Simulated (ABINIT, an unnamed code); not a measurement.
# A GW chain in ABINIT: AlP (F-43m), part 3 of 3

Wanted: ground state, empty states, screening and self-energy for AlP (F-43m).

ABINIT 10.8.3.22 (patched build); PBE and many-body steps on it, plane waves. Known limits of the many-body steps: not at the basis limit; coarse k mesh.

So far. Step 4 (Empty states on the mesh, 4×4×4 mesh, 290 bands): On this mesh the gap is 1.564 eV. Step 5 (Screening, 4×4×4 mesh, 264 bands, screening to 217.7 eV): Local fields lower ε∞ by 12 %. On a Γ-centred mesh this coarse the value itself is usually too large, while a short band sum pulls it down.

The database entry behind the starting cell differs from later determinations by our own check (0.1 to 0.3 % short, probably kX units), so it need not match the best structure at ambient conditions.

**6. Self-energy, 4×4×4 mesh, 264 bands, screening to 217.7 eV**

The self-energy is evaluated for the states that the input lists, and the levels follow from it, in one-shot runs by the linearised quasiparticle equation.

This step: G0W0 on PBE, plane waves, norm-conserving pseudopotentials.

Input file run.abi:

```
acell 3*1.0 Angstrom
rprim 
  -0.000000000000 2.725500000000 2.725500000000
  2.725500000000 -0.000000000000 2.725500000000
  2.725500000000 2.725500000000 -0.000000000000
ntypat 2
znucl 13 15
natom 2
typat 1 2
xred 
  0.000000000000 0.000000000000 0.000000000000
  0.250000000000 0.250000000000 0.250000000000
pp_dirpath "pseudos"
pseudos "Al.upf, P.upf"
ecut 18
ngkpt 4 4 4
nshiftk 1
shiftk 0 0 0
kptopt 1
chksymbreak 0
istwfk *1
occopt 1
irdwfk 1
optdriver 4
nband 264
gwcalctyp 0
ecutsigx 18
symsigma 1
nkptgw 2
kptgw 
  0.0000000000 0.0000000000 0.0000000000
  0.5000000000 0.5000000000 0.0000000000
bdgw 
  2 8
  3 6
ecuteps 8
irdscr 1
ppmodel 1
indata_prefix "in"
outdata_prefix "out"
tmpdata_prefix "tmp"
```

Run with:

```
abinit run.abi > log
```

Numbers of over 12 decimals in the logs are rounded to 6 here.

The log of the run:

```text
.Version 10.8.3.22 of ABINIT. v10.8.2 released Aug 2026.

 Symmetries : space group F-4 3 m (#216); Bravais cF (face-center cubic)
[... echo of the input left out ...]
== DATASET  1 ==================================================================
-   mpi_nproc: 1, omp_nthreads: -1 (-1 if OMP is not activated)

--- !DatasetInfo
iteration_state: {dtset: 1, }
dimensions: {natom: 2, nkpt: 8, mband: 264, nsppol: 1, nspinor: 1, nspden: 1, mpw: 1008, }
cutoff_energies: {ecut:  18.0, pawecutdg:  -1.0, }
electrons: {nelect:   8.00000000E+00, charge:   0.00000000E+00, occopt:   1.00000000E+00, tsmear:   1.00000000E-02, }

 SIGMA: Calculation of the GW corrections

 Based on a program developped by R.W. Godby, V. Olevano, G. Onida, and L. Reining.
 Incorporated in ABINIT by V. Olevano, G.-M. Rignanese, and M. Torrent.
.Using double precision arithmetic ; gwpc =  8

[... cell and pseudopotentials left out ...]
--------------------------------------------------------------------------------

 ==== K-mesh for the wavefunctions ====
 Number of points in the irreducible wedge :     8
[... list of points left out ...]
 Together with 24 symmetry operations and time-reversal symmetry
 yields    64 points in the full Brillouin Zone.

 ==== Q-mesh for screening function ====
 Number of points in the irreducible wedge :     8
[... list of points left out ...]
 Together with 24 symmetry operations and time-reversal symmetry
 yields    64 points in the full Brillouin Zone.

 vcoul_init : cutoff-mode = AUXILIARY_FUNCTION
 q-points for optical limit:   1
     1)      0.000010    0.000020    0.000030
 setmesh: FFT mesh size selected  =    27x   27x   27
          total number of points  =        19683

 Number of electrons calculated from density =    8.0000; Expected =    8.0000
 average of density, n =  0.029277
 r_s =    2.0128
 omega_plasma =   16.5051 [eV]

 === KS Band Gaps ===
  >>>> For spin  1
   Minimum direct gap =   3.3252 [eV], located at k-point      :   0.0000  0.0000  0.0000
   Fundamental gap    =   1.5639 [eV], Top of valence bands at :   0.0000  0.0000  0.0000
                                       Bottom of conduction at :   0.5000  0.5000  0.0000
 SIGMA fundamental parameters:
 PLASMON POLE MODEL  1
 number of plane-waves for SigmaX                  965
 number of plane-waves for SigmaC and W            307
 number of plane-waves for wavefunctions           965
 number of bands                                   264
 number of independent spin polarizations            1
 number of spinorial components                      1
 number of k-points in IBZ                           8
 number of q-points in IBZ                           8
 number of symmetry operations                      24
 number of k-points in BZ                           64
 number of q-points in BZ                           64
 number of frequencies for dSigma/dE                 9
 frequency step for dSigma/dE [eV]                0.25
 number of omega for Sigma on real axis              0
 max omega for Sigma on real axis  [eV]           0.00
 zcut for avoiding poles [eV]                     0.10

 EPSILON^-1 parameters (SCR file):
 dimension of the eps^-1 matrix on file            307
 dimension of the eps^-1 matrix used               307
 number of plane-waves for wavefunctions           965
 number of bands                                   264
 number of q-points in IBZ                           8
 number of frequencies                               2
 number of real frequencies                          1
 number of imag frequencies                          1

 matrix elements of self-energy operator (all in [eV])

 Perturbative Calculation

--- !SelfEnergy_ee
iteration_state: {dtset: 1, }
kpoint     : [   0.000,    0.000,    0.000, ]
spin       : 1
KS_gap     :    3.325
QP_gap     :    4.236
Delta_QP_KS:    0.911
data: !SigmaeeData |
     Band     E0 <VxcDFT>   SigX SigC(E0)      Z dSigC/dE  Sig(E)    E-E0       E
        2   3.875 -11.917 -14.194   1.229   0.765  -0.307 -12.719  -0.802   3.073
        3   3.875 -11.917 -14.194   1.229   0.765  -0.307 -12.719  -0.802   3.073
        4   3.875 -11.917 -14.194   1.229   0.765  -0.307 -12.719  -0.802   3.073
        5   7.200 -10.063  -5.461  -4.461   0.779  -0.284  -9.954   0.109   7.309
        6   8.440  -9.549  -4.917  -4.399   0.777  -0.287  -9.368   0.181   8.620
        7   8.440  -9.549  -4.917  -4.399   0.777  -0.287  -9.368   0.181   8.620
        8   8.440  -9.549  -4.917  -4.399   0.777  -0.287  -9.368   0.181   8.620

--- !SelfEnergy_ee
iteration_state: {dtset: 1, }
kpoint     : [   0.500,    0.500,    0.000, ]
spin       : 1
KS_gap     :    3.679
QP_gap     :    4.585
Delta_QP_KS:    0.906
data: !SigmaeeData |
     Band     E0 <VxcDFT>   SigX SigC(E0)      Z dSigC/dE  Sig(E)    E-E0       E
        3   1.760 -10.976 -14.079   1.925   0.755  -0.324 -11.867  -0.891   0.869
        4   1.760 -10.976 -14.079   1.925   0.755  -0.324 -11.867  -0.891   0.869
        5   5.439  -8.285  -4.492  -3.774   0.795  -0.258  -8.270   0.015   5.454
        6   6.343  -9.002  -4.950  -3.880   0.790  -0.265  -8.866   0.136   6.479

== END DATASET(S) ==============================================================
================================================================================

 -outvars: echo values of variables after computation  --------
           etotal      0.0000000000E+00
            nband         264
             nkpt           8
          spgroup         216
 [... the other variables as echoed above ...]

 Calculation completed.
```

This step gave:

| Item | Value |
| --- | --- |
| G0W0 gap on the points computed | 2.381 eV |
| starting gap on the mesh | 1.564 eV |
| k of the valence top | 0, 0, 0 |
| k of the conduction bottom | 0.5, 0.5, 0 |
| Z at the valence top | 0.765 |
| Z at the conduction bottom | 0.795 |
| least direct G0W0 gap on the computed points | 4.236 eV |

The gap on the mesh goes from 1.56 eV to 2.38 eV, a correction of +0.82 eV.

Limits: finite bands, cutoff and mesh; coarse k mesh. v1 is the top filled band, c1 the lowest empty one. The levels before and after the correction (eV, zero at the valence-band top of each column):

|  | conduction bottom | valence top |
| --- | --- | --- |
| Kohn-Sham | 1.56 | 0.00 |
| G0W0 | 2.38 | 0.00 |

```
                       level  energy (eV)
Kohn-Sham            Γ v3-v1        0.000
Kohn-Sham               Γ c1        3.325
Kohn-Sham            Γ c2-c4        4.564
Kohn-Sham  (0.5 0.5 0) v2-v1       -2.116
Kohn-Sham     (0.5 0.5 0) c1        1.564
Kohn-Sham     (0.5 0.5 0) c2        2.468
     G0W0            Γ v3-v1        0.000
     G0W0               Γ c1        4.236
     G0W0            Γ c2-c4        5.547
     G0W0  (0.5 0.5 0) v2-v1       -2.204
     G0W0     (0.5 0.5 0) c1        2.381
     G0W0     (0.5 0.5 0) c2        3.406
```

**8. Summary of results**

```yaml
pbe_gap: 1.56 eV, indirect
g0w0_gap_on_the_mesh: 2.38 eV
gw_settings: 4×4×4 mesh, 264 bands, screening to 217.7 eV, Godby-Needs plasmon pole
known_limits: not at the basis limit; coarse k mesh
```

In words: G0W0 moves the gap on the mesh from 1.56 eV to 2.38 eV (+0.82 eV), with Z of 0.77 and 0.80 at the edges. Local fields lower the RPA ε∞ on this mesh from 12.17 to 10.69; a Γ-centred mesh this coarse tends to raise both, most where the direct gap is narrow, while a short band sum lowers them. Only 2 of the mesh's irreducible points were corrected, so a valley elsewhere could overtake. Bands and cutoff are finite, so the gap is not at the basis limit. The miss can reach some tenths of an eV and take either sign; the mesh is an error of its own. In the G0W0 run levels were corrected at 2 k points alone, so a gap called «on the mesh» is the least over those, and an edge elsewhere would be missed. The 4×4×4 mesh is coarse for this cell, which bears on the long-range parts of exchange and screening.

[Paths, hosts, dates, memory and timing lines, banners, echoed tables and standing remarks are left out of the program output.]

[Logs are printed without paths, hosts, clocks, repeated set-up lines and the standing remarks that a program may print on its own settings, such as how far it seeks lower states.]

[Runs of the session that timed out or met a known fault of the program may be left out.]

[Hosts, paths, dates, database ids (printed as entryN), source tags and the programs' standing remarks are cut or masked in the printed files.]

[G0W0 gaps are taken among the corrected bands and points alone; a level outside them can change the order at an edge.]

[Where the unnamed code stands beside ABINIT at settings called matched, ABINIT's density can come from a denser mesh and the files from another edition; pairs whose starting gaps differed by over 0.03 eV were left out, so agreement reads better than it is.]
